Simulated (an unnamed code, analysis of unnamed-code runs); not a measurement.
# The vacancy V_Br (site 2) in Li6MgBr8 (Fm-3m) at charge 0

One charge state (0) of a vacancy in Li6MgBr8 (Fm-3m), run in a cell of 60 host atoms with 1 Br taken out.

Main program and level: unnamed code; plane-wave PAW DFT, PBEsol; relaxation and single points of a defect supercell.

## 1. Set-up

The cell holds 59 atoms: 24 Li, 4 Mg and 31 Br. Cell: a = 10.847 Å, b = 10.847 Å, c = 10.847 Å, α = 90.0°, β = 90.0°, γ = 90.0°. It derives from Li6MgBr8 (space group Fm-3m). Nearest the centre at fractional (0.250, 0.250, 0.750): Li21 at 2.71 Å, Li2 at 2.71 Å, Li13 at 2.71 Å, Li7 at 2.71 Å, Li17 at 2.71 Å, Li9 at 2.71 Å, Br54 at 3.84 Å, Br53 at 3.84 Å.

The host's dielectric constants go in as inputs: 3.52 for the electrons alone, 11.03 with the ions, from a response run on this crystal (DFPT, PBEsol) at that run's own cell.

The cell's shortest repeat is 10.8 Å.

The run is spin-polarised, with the moment locked to 1 μB.

## 2. Geometry, PBEsol

Random displacements of about 0.08 Å break the site symmetry at the start, so that the relaxation can reach a distorted minimum if there is one. Forces are taken at the zone centre alone. The electron count is odd, so at least one spin is unpaired; this run locks the moment at 1 μB.

q0_M1.relax_smeared/input.yaml

```yaml
crystal:
  lattice:
    - [10.84714592, 0.0, 0.0]
    - [0.0, 10.84714592, 0.0]
    - [0.0, 0.0, 10.84714592]
  atoms:
    - { symbol: Li, position: [0.25, 0.0, 0.25] }
    - { symbol: Li, position: [0.25, 0.5, 0.75] }
    - { symbol: Li, position: [0.75, 0.0, 0.75] }
    - { symbol: Li, position: [0.75, 0.5, 0.25] }
    - { symbol: Li, position: [0.0, 0.25, 0.25] }
    - { symbol: Li, position: [0.0, 0.75, 0.75] }
    - { symbol: Li, position: [0.5, 0.25, 0.75] }
    - { symbol: Li, position: [0.5, 0.75, 0.25] }
    - { symbol: Li, position: [0.0, 0.25, 0.75] }
    - { symbol: Li, position: [0.0, 0.75, 0.25] }
    - { symbol: Li, position: [0.5, 0.25, 0.25] }
    - { symbol: Li, position: [0.5, 0.75, 0.75] }
    - { symbol: Li, position: [0.25, 0.0, 0.75] }
    - { symbol: Li, position: [0.25, 0.5, 0.25] }
    - { symbol: Li, position: [0.75, 0.0, 0.25] }
    - { symbol: Li, position: [0.75, 0.5, 0.75] }
    - { symbol: Li, position: [0.25, 0.25, 0.0] }
    - { symbol: Li, position: [0.25, 0.75, 0.5] }
    - { symbol: Li, position: [0.75, 0.25, 0.5] }
    - { symbol: Li, position: [0.75, 0.75, 0.0] }
    - { symbol: Li, position: [0.25, 0.25, 0.5] }
    - { symbol: Li, position: [0.25, 0.75, 0.0] }
    - { symbol: Li, position: [0.75, 0.25, 0.0] }
    - { symbol: Li, position: [0.75, 0.75, 0.5] }
    - { symbol: Mg, position: [0.0, 0.0, 0.0] }
    - { symbol: Mg, position: [0.0, 0.5, 0.5] }
    - { symbol: Mg, position: [0.5, 0.0, 0.5] }
    - { symbol: Mg, position: [0.5, 0.5, 0.0] }
    - { symbol: Br, position: [0.25, 0.25, 0.25] }
    - { symbol: Br, position: [0.25, 0.75, 0.75] }
    - { symbol: Br, position: [0.75, 0.25, 0.75] }
    - { symbol: Br, position: [0.75, 0.75, 0.25] }
    - { symbol: Br, position: [0.25, 0.25, 0.75] }
    - { symbol: Br, position: [0.25, 0.75, 0.25] }
    - { symbol: Br, position: [0.75, 0.25, 0.25] }
    - { symbol: Br, position: [0.75, 0.75, 0.75] }
    - { symbol: Br, position: [0.0, 0.24494824, 0.0] }
    - { symbol: Br, position: [0.0, 0.74494824, 0.5] }
    - { symbol: Br, position: [0.5, 0.24494824, 0.5] }
    - { symbol: Br, position: [0.5, 0.74494824, 0.0] }
    - { symbol: Br, position: [0.25505176, 0.0, 0.5] }
    - { symbol: Br, position: [0.25505176, 0.5, 0.0] }
    - { symbol: Br, position: [0.75505176, 0.0, 0.0] }
    - { symbol: Br, position: [0.75505176, 0.5, 0.5] }
    - { symbol: Br, position: [0.24494824, 0.0, 0.0] }
    - { symbol: Br, position: [0.24494824, 0.5, 0.5] }
    - { symbol: Br, position: [0.74494824, 0.0, 0.5] }
    - { symbol: Br, position: [0.74494824, 0.5, 0.0] }
    - { symbol: Br, position: [0.0, 0.0, 0.75505176] }
    - { symbol: Br, position: [0.0, 0.5, 0.25505176] }
    - { symbol: Br, position: [0.5, 0.0, 0.25505176] }
    - { symbol: Br, position: [0.5, 0.5, 0.75505176] }
    - { symbol: Br, position: [0.0, 0.0, 0.24494824] }
    - { symbol: Br, position: [0.0, 0.5, 0.74494824] }
    - { symbol: Br, position: [0.5, 0.0, 0.74494824] }
    - { symbol: Br, position: [0.5, 0.5, 0.24494824] }
    - { symbol: Br, position: [0.0, 0.25505176, 0.5] }
    - { symbol: Br, position: [0.0, 0.75505176, 0.0] }
    - { symbol: Br, position: [0.5, 0.25505176, 0.0] }
    - { symbol: Br, position: [0.5, 0.75505176, 0.5] }
  supercell: [1, 1, 1]
  defects: [{ vacancy: 32 }]
basis:
  ecutwfc: 420
  xc_grid: 2
hamiltonian:
  xc: pbesol
kpoints:
  mp_grid: { grid: [1, 1, 1] }
magnetization:
  spin_polarized: true
  initial_magnetization: 1
  spin_locking: { lock_magnetization: hard }
scf:
  occupations: { method: fermi_dirac, width: 0.01 }
  max_iter: 100
output:
  forces: true
  charged_corrections: { epsilon: 3.52, static_epsilon: 11.03 }
relax:
  f_tol: 0.01
  max_steps: 80
  random_displacement: { amplitude: 0.08, seed: 7 }
checkpoint:
  write: "../q0_M1.relax_smeared.run"
  compress: false
  write_wavefunctions: true
  write_every: 100000
```

Launch:

```
> dft run input.yaml --threads 4 --pin off --max-ram 7536MiB --backend cpu --events-out ev --progress --plain --runs-dir out
```

Numbers of over 12 decimals in the logs are rounded to 6 here.

Output:

```text
[... repeated set-up lines and file paths are left out, and long positions are rounded to six places ...]
Engine: dft, x86_64-unknown-linux-gnu
Pseudopotentials: kind: paw
Pseudopotential: Li, paw, valence charge 3, recommended cutoff 420 eV (normal), Li.paw
Pseudopotential: Mg, paw, valence charge 10, recommended cutoff 420 eV (normal), Mg.paw
Pseudopotential: Br, paw, valence charge 7, recommended cutoff 420 eV (normal), Br.paw
Functional definition: PBEsol
  exchange = pbesol_x
  correlation = pbesol_c
Crystal: 59 atoms, lattice volume = 1276.281 Å³
Basis set: ecut = 420 eV, 24885 PW (Γ), exchange–correlation on 150×150×150 points (8 copies of the dense FFT grid, shifted against one another)
Bands: 224, of which v1, the nominal top of the filled ones, is band 165 counted from 1 (164 counted from 0)
Symmetry: 1 space group operations
k-points: 1
Non-local potential: Li, projectors of the file, l = 0: 3, l = 1: 2, l = 2: 1
Non-local potential: Mg, projectors of the file, l = 0: 3, l = 1: 2, l = 2: 1
Non-local potential: Br, projectors of the file, l = 0: 2, l = 1: 2, l = 2: 2
PAW form: soft (Blöchl's): semilocal exchange-correlation on the pseudo side does not see the compensation charge
PAW frozen core: Mg, regenerated for the run's functional, and the local potential with it (the file was generated under x = pbe(κ = 0.804, μ = 0.219515), c = pbe(β = 0.066725))
PAW frozen core: Br, regenerated for the run's functional, and the local potential with it (the file was generated under x = pbe(κ = 0.804, μ = 0.219515), c = pbe(β = 0.066725))
PAW one-centre angular grid: Li, 110 points (default); XC on 64 Gauss nodes
PAW one-centre angular grid: Mg, 110 points (default); XC on 64 Gauss nodes
PAW one-centre angular grid: Br, 110 points (default); XC on 64 Gauss nodes
Initial density: superposition of atomic densities (chi_scale 0.1, normalization cell, long waves kept (reshape's long-wave potential 0.18 eV rms))
Starting moments: Σ|m| = 1 μB on 59 of 59 sites
Initial wavefunctions: pseudopotential atomic-orbital guess
Functional: x = pbesol(κ = 0.804, μ = 0.123457), c = pbesol(β = 0.046)
SCF iter   1: F=—  HF=-97445.860735 eV  |F-HF|=—  |Δ(HF+E_count)|=         —  Δρ=1.82e-2 (↑1.67e-2 ↓1.82e-2)  dr2=2.23e1  dr2_m=3.78e-2  M=1.000 μB ∫|m|=1.005 μB  β_m=0.30  ethr=3.10e-3  ⟨swp⟩=7.0  Hψ=2034  notcnv=0  defer=88
preconditioner: auto → Resta (q_TF=auto, 2.177 Å⁻¹)  ε∞=3.8  [insulator: Δε(μ)=0.978 eV  Ē_g=8.569 eV  σ=0.010 eV  W_gap=1.00  n_scr=250 (ndim 8)  ℏωp=14.2 eV  f_vac=0.002  D(μ)=0.00/eV (n_scr^D=0)  ε∞_Penn≈3.8]
spin=Collinear: Resta preconditioning applied to the charge; magnetization (m = ρ↑ − ρ↓) channel mixes plain (no charge-response kernel on spin).
SCF iter   2: F=—  HF=-97441.646425 eV  |F-HF|=—  |Δ(HF+E_count)|=    4.21e0  Δρ=1.23e-2 (↑1.12e-2 ↓1.23e-2)  dr2=9.47e0  dr2_m=2.04e-2  M=1.000 μB ∫|m|=1.010 μB  β_m=0.57  ethr=3.10e-3  ⟨swp⟩=3.0  Hψ=846  notcnv=0  defer=105
SCF iter   3: F=—  HF=-97438.844561 eV  |F-HF|=—  |Δ(HF+E_count)|=    2.80e0  Δρ=2.24e-3 (↑2.10e-3 ↓2.24e-3)  dr2=3.44e-1  dr2_m=4.67e-4  M=1.000 μB ∫|m|=1.030 μB  β_m=0.79  ethr=2.88e-3  ⟨swp⟩=3.5  Hψ=931  notcnv=0  defer=105
SCF iter   4: F=—  HF=-97438.785795 eV  |F-HF|=—  |Δ(HF+E_count)|=   5.88e-2  Δρ=3.62e-4 (↑3.45e-4 ↓3.62e-4)  dr2=1.22e-2  dr2_m=1.09e-5  M=1.000 μB ∫|m|=1.036 μB  β_m=0.89  ethr=1.05e-4  ⟨swp⟩=2.5  Hψ=773  notcnv=0  defer=108
SCF iter   5: F=—  HF=-97438.793286 eV  |F-HF|=—  |Δ(HF+E_count)|=   7.49e-3  Δρ=1.07e-4 (↑1.03e-4 ↓1.07e-4)  dr2=1.35e-3  dr2_m=1.45e-6  M=1.000 μB ∫|m|=1.035 μB  β_m=0.95  ethr=3.71e-6  ⟨swp⟩=3.5  Hψ=661  notcnv=0  defer=108
SCF iter   6: F=—  HF=-97438.792549 eV  |F-HF|=—  |Δ(HF+E_count)|=   7.37e-4  Δρ=3.61e-5 (↑3.61e-5 ↓3.59e-5)  dr2=9.75e-5  dr2_m=4.57e-8  M=1.000 μB ∫|m|=1.036 μB  β_m=0.94  ethr=4.11e-7  ⟨swp⟩=2.5  Hψ=790  notcnv=0  defer=108
SCF iter   7: F=—  HF=-97438.792643 eV  |F-HF|=—  |Δ(HF+E_count)|=   9.48e-5  Δρ=9.09e-6 (↑8.85e-6 ↓9.09e-6)  dr2=9.88e-6  dr2_m=7.09e-9  M=1.000 μB ∫|m|=1.036 μB  β_m=0.97  ethr=2.96e-8  ⟨swp⟩=2.0  Hψ=672  notcnv=0  defer=108
SCF iter   8: F=-97438.792655 eV  HF=-97438.792655 eV  |F-HF|=6.61e-7  |Δ(HF+E_count)|=   1.14e-5  Δρ=2.42e-6 (↑2.42e-6 ↓2.39e-6)  dr2=4.24e-7  dr2_m=3.69e-10  M=1.000 μB ∫|m|=1.036 μB  ethr=7.60e-10  ⟨swp⟩=4.0  Hψ=1301  notcnv=0
SCF 1 converged in 8 iterations: F = -97438.792655 eV  dr2 = 4.24e-7
  greatest PAW one-centre occupation: 1.000 electrons in one spin orbital (limit 2), on the Mg atom at site 27 (counted from 0), in its partial waves of l = 0
relax step   1: F+E_penalty+E_count = -97438.79265548 eV  Δ(F+E_penalty+E_count) = +0.000e0 eV  max|allowed force component| = 5.476e-1 eV/Å  Δτ_max = 0.0000 Å  (8 SCF iters, dr2 threshold 2.50e-6 eV, accepted)
[... the SCF cycles and remarks between the steps are left out from here to the last step ...]
relax step   2: F+E_penalty+E_count = -97439.08219543 eV  Δ(F+E_penalty+E_count) = -2.895e-1 eV  max|allowed force component| = 3.019e-1 eV/Å  Δτ_max = 0.1918 Å  (5 SCF iters, dr2 threshold 1.87e-5 eV, accepted)
relax step   3: F+E_penalty+E_count = -97439.29113425 eV  Δ(F+E_penalty+E_count) = -2.089e-1 eV  max|allowed force component| = 1.111e-2 eV/Å  Δτ_max = 0.1120 Å  (6 SCF iters, dr2 threshold 5.70e-6 eV, accepted)
relax step   4: F+E_penalty+E_count = -97439.29113441 eV  Δ(F+E_penalty+E_count) = -1.587e-7 eV  max|allowed force component| = 1.114e-2 eV/Å  Δτ_max = 0.0000 Å  (3 SCF iters, accepted)
SCF iter   1: F=—  HF=-97439.293760 eV  |F-HF|=—  |Δ(HF+E_count)|=         —  Δρ=2.88e-4 (↑2.51e-4 ↓2.88e-4)  dr2=2.81e-3  dr2_m=8.99e-6  M=1.000 μB ∫|m|=1.038 μB  β_m=0.30  ethr=6.67e-6  ⟨swp⟩=6.5  Hψ=1289  notcnv=0  defer=108
SCF iter   2: F=—  HF=-97439.293517 eV  |F-HF|=—  |Δ(HF+E_count)|=   2.43e-4  Δρ=2.03e-4 (↑1.76e-4 ↓2.03e-4)  dr2=1.36e-3  dr2_m=4.90e-6  M=1.000 μB ∫|m|=1.038 μB  β_m=0.64  ethr=8.54e-7  ⟨swp⟩=1.0  Hψ=516  notcnv=0  defer=108
SCF iter   3: F=—  HF=-97439.293356 eV  |F-HF|=—  |Δ(HF+E_count)|=   1.61e-4  Δρ=1.74e-5 (↑1.61e-5 ↓1.74e-5)  dr2=1.61e-5  dr2_m=2.45e-8  M=1.000 μB ∫|m|=1.038 μB  β_m=0.80  ethr=4.13e-7  ⟨swp⟩=2.0  Hψ=616  notcnv=0  defer=108
SCF iter   4: F=—  HF=-97439.292319 eV  |F-HF|=—  |Δ(HF+E_count)|=   1.04e-3  Δρ=4.07e-6 (↑3.78e-6 ↓4.07e-6)  dr2=6.72e-7  dr2_m=3.53e-9  M=1.000 μB ∫|m|=1.038 μB  β_m=0.90  ethr=4.88e-9  ⟨swp⟩=2.0  Hψ=579  notcnv=0  defer=108
iter 5 did not close the SCF: its close was put off for a magnetic moment that had not settled (scf_convergence_deferred on its scf_iter line)
SCF iter   5: F=-97439.292320 eV  HF=-97439.292320 eV  |F-HF|=2.04e-8  |Δ(HF+E_count)|=   4.49e-7  Δρ=8.65e-7 (↑7.28e-7 ↓8.65e-7)  dr2=2.65e-8  dr2_m=4.81e-10  M=1.000 μB ∫|m|=1.038 μB  β_m=0.95  ethr=3.04e-11  ⟨swp⟩=4.0  Hψ=1383  notcnv=0
SCF iter   6: F=-97439.292320 eV  HF=-97439.292320 eV  |F-HF|=2.91e-10  |Δ(HF+E_count)|=   2.49e-8  Δρ=1.42e-7 (↑1.42e-7 ↓1.41e-7)  dr2=1.67e-9  dr2_m=4.83e-12  M=1.000 μB ∫|m|=1.038 μB  ethr=8.06e-12  ⟨swp⟩=1.0  Hψ=1123  notcnv=0
SCF 5 converged in 6 iterations: F = -97439.292320 eV  dr2 = 1.67e-9
relax step   5: F+E_penalty+E_count = -97439.29231980 eV  Δ(F+E_penalty+E_count) = -1.185e-3 eV  max|allowed force component| = 1.042e-3 eV/Å  Δτ_max = 0.0113 Å  (6 SCF iters, accepted)
NSCF: frozen V_eff on 1 k-points
the band table was solved once a step of the walk had ended and its energy, with any forces and stress, was formed, with the checks that follow a solve (2353 applications of the Hamiltonian). They found nothing against the state; [...]
SCF converged after 6 iterations
Stability checked in part: among states of this total moment the steps that led to this state did not find it unstable. No probe was made; neither looks for a lower state of another moment (fixed_total_moment; see scf.lower_state_search)
Magnetization: 1.0000 μB (165.0000 up, 164.0000 down)
Absolute magnetization: 1.0396 μB (∫|ρ↑−ρ↓|, with the PAW one-centre terms)
Spin contamination: 0.0015 ħ² per cell (⟨S²⟩ above its minimum at these occupations)
Per-site moments (μB) at R_I (Å): [(0.00237217, 1.116041), (0.022385, 1.111052), (0.00237146, 1.115832), [... 56 left out ...]
Free energy (F): -97439.292320 eV
Harris-Foulkes:  -97439.292320 eV  (|F-HF|=2.91e-10)
Internal energy: -97439.292320 eV  (E = F + TS)
E sigma→0 (E₀):  -97439.292320 eV
Fermi energy:    6.103916 (↑ 6.321973, ↓ 4.356752) eV
--- Per-component energies (eV) ---
  E_band       = -4019.890812
  E_kinetic    = 4986.636184
  E_local      = -17342.216551  (includes V_loc(G=0)·N_el)
  E_nonlocal   = 1779.675296
  E_hartree    = 5518.723556
  E_xc         = -8500.801034
  E_vxc        = -3729.008087  (∫ρ·V_xc dr)
  E_paw        = -69884.373014  (= ΣΔE_a)
  E_vpaw       = -752.425429  (= ΣTr[D̂ρ^β])
  E_aug_tail   = 0.000348  (compensation charges beyond the density's cutoff)
  E_ewald      = -14000.032935
  E_core_change = 3.095829  (= ΣΔE_core)
  E_smearing   = -0.000000  (= −TS)
  E_closure    = 0.000000  (closes the sum)
  Σ components = -97439.292320   (vs F -97439.292320, Δ=0.00e0)
--- Forces (eV/Å), atoms counted from 1 ---
  atom   1  Li     0.00073041     0.00047270    -0.00050029
  atom   2  Li    -0.00017953     0.00103086    -0.00017373
  [... 4 atoms left out ...]
  atom   7  Li    -0.00070050     0.00050393     0.00028923
  [... 1 atom left out ...]
  atom   9  Li    -0.00104264    -0.00053855    -0.00007647
  [... 3 atoms left out ...]
  atom  13  Li     0.00081717     0.00061987    -0.00018538
  [... 3 atoms left out ...]
  atom  17  Li    -0.00036459     0.00011596    -0.00024706
  [... 3 atoms left out ...]
  atom  21  Li     0.00017211     0.00010263     0.00069313
  [... 22 atoms left out ...]
  atom  44  Br    -0.00056032     0.00019259     0.00005425
  [... 6 atoms left out ...]
  atom  51  Br    -0.00002305     0.00065502     0.00000346
  [... 1 atom left out ...]
  atom  53  Br    -0.00004318    -0.00020936     0.00034810
  atom  54  Br     0.00038839    -0.00008673    -0.00021301
  [... 5 atoms left out ...]
  max |Σ_I F_I| component: 7.80e-5 eV/Å
--- Band table (eV) ---
  k-point 0 ↑: bands = ["-71.5381", "-71.5380", "-71.5379", "-71.5376", [... 216 left out ...] "10.7392", "10.7394", "10.9350", "10.9738"]
  k-point 0 ↓: bands = ["-71.5380", "-71.5378", "-71.5378", "-71.5375", [... 216 left out ...] "10.7505", "10.7507", "10.9465", "10.9815"]
--- Relaxed structure (5 steps of the walk, 5 accepted, 0 SCFs on fresh bases) ---
  F+E_penalty+E_count = -97439.29231980 eV   max|allowed force component| = 1.042e-3 eV/Å
  atoms:
    - { symbol: Li, position: [0.250458, -0.000465, 0.249752] }
    - { symbol: Li, position: [0.250649, 0.497757, 0.749681] }
    [... 4 atoms left out ...]
    - { symbol: Li, position: [0.499863, 0.248889, 0.749687] }
    [... 1 atom left out ...]
    - { symbol: Li, position: [0.001814, 0.249056, 0.749664] }
    [... 3 atoms left out ...]
    - { symbol: Li, position: [0.250512, -0.000263, 0.749707] }
    [... 3 atoms left out ...]
    - { symbol: Li, position: [0.250714, 0.248885, -0.001246] }
    [... 3 atoms left out ...]
    - { symbol: Li, position: [0.250605, 0.248982, 0.500522] }
    [... 22 atoms left out ...]
    - { symbol: Br, position: [0.246057, 0.000646, -0.002058] }
    [... 6 atoms left out ...]
    - { symbol: Br, position: [0.498917, 0.497175, 0.754256] }
    [... 1 atom left out ...]
    - { symbol: Br, position: [0.002336, 0.497306, 0.745051] }
    - { symbol: Br, position: [0.498845, 0.000679, 0.745133] }
    [... 5 atoms left out ...]
```

It took 49 s on 4 threads of Intel Xeon Platinum 8259CL at 2.50GHz (Skylake/Cascade Lake), shared host; peak memory 2 GiB.

Step by step:

```csv
step,energy less that of the first step (eV),largest force component (eV/Å)
1,0.0000,0.5476
2,-0.2895,0.3019
3,-0.4985,0.0111
4,-0.4985,0.0111
5,-0.4997,0.0010
```

The atoms that moved most (Å, from the sites as typed, ahead of the random displacement, the mean shift of all atoms taken out):

```csv
atom,dx,dy,dz,length
Br38,-0.019,0.006,0.020,0.028
Br40,-0.005,0.019,0.019,0.028
Br41,-0.005,-0.020,-0.018,0.027
Br48,0.019,0.019,-0.005,0.027
Br36,0.019,0.005,-0.018,0.027
Br51,-0.018,-0.020,-0.005,0.027
Br54,-0.019,0.018,0.006,0.027
Br56,0.019,-0.004,0.018,0.027
```

The largest force component ends at 0.0010 eV/Å, within the tolerance of 0.01 eV/Å. The energy fell by 0.50 eV, counted from the randomly displaced start.

Neighbours of the ideal centre at the end:

```csv
atom,distance (Å)
Li2,2.687
Li9,2.692
Li17,2.698
Li21,2.706
Li7,2.710
Li13,2.715
Br53,3.797
Br41,3.798
Br36,3.802
Br45,3.804
Br51,3.805
Br56,3.807
Br58,3.812
Br48,3.812
Br44,3.815
Br38,3.816
```

(Continued in part 2 of 2.)

[Logs are printed without paths, hosts, clocks, repeated set-up lines and the standing remarks that a program may print on its own settings, such as how far it seeks lower states.]

[Hosts, paths, dates, database ids (printed as entryN), source tags and the programs' standing remarks are cut or masked in the printed files.]

[A defect's name tells the site on which it was built; relaxed atoms can leave that site.]

[For some hosts the program warned that the k-mesh of the response run may be too coarse for force constants and the static dielectric constant; such warnings are not shown here.]
